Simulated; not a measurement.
Computed results, one entry a study.

CuSe (Cmcm) as a reference phase. Symmetry: Cmcm, No. 63, orthorhombic system. Conventional cell: a = 3.928 Å, b = 7.003 Å, c = 17.148 Å, α = 90.00°, β = 90.00°, γ = 90.00°. Cu has 4 Se at 2.39 to 2.47 Å nearest. Nearest to Cu lie 3 Se at 2.29 to 2.31 Å. Nearest to Se lie 5 Cu at 2.29 to 2.47 Å. Se has 3 Cu at 2.39 to 2.44 Å and 1 Se at 2.41 Å nearest. Farther neighbours and most contacts between anions are not listed. The calculation used plane-wave PAW DFT, r2SCAN; relaxation of a reference phase for chemical potentials; PAW set soft_1, with cutoff 500 eV, 11×11×3 k-mesh, smearing width 0.05 eV, PAW set soft 1. The formation energy from Cu (fcc) and Se (trigonal (grey) selenium) is -0.184 eV/atom, the volume per atom, start and end is 19.58 and 19.65 Å³ and the cell vectors at the end, lengths are 4.015, 4.015, 17.148 Å. It took 1 run, 5.1 min in all on 4 threads of Arm Neoverse V2, shared host (the runs of this entry). The cell grew by 0.4 % in volume. First to last step the energy falls by 0.009 eV, across changes of basis; the largest move, 0.08 Å, is that of Cu5 and 1 other atom alike.

[Hosts, paths, dates, database ids (printed as entryN), source tags and the programs' standing remarks are cut or masked in the printed files.]
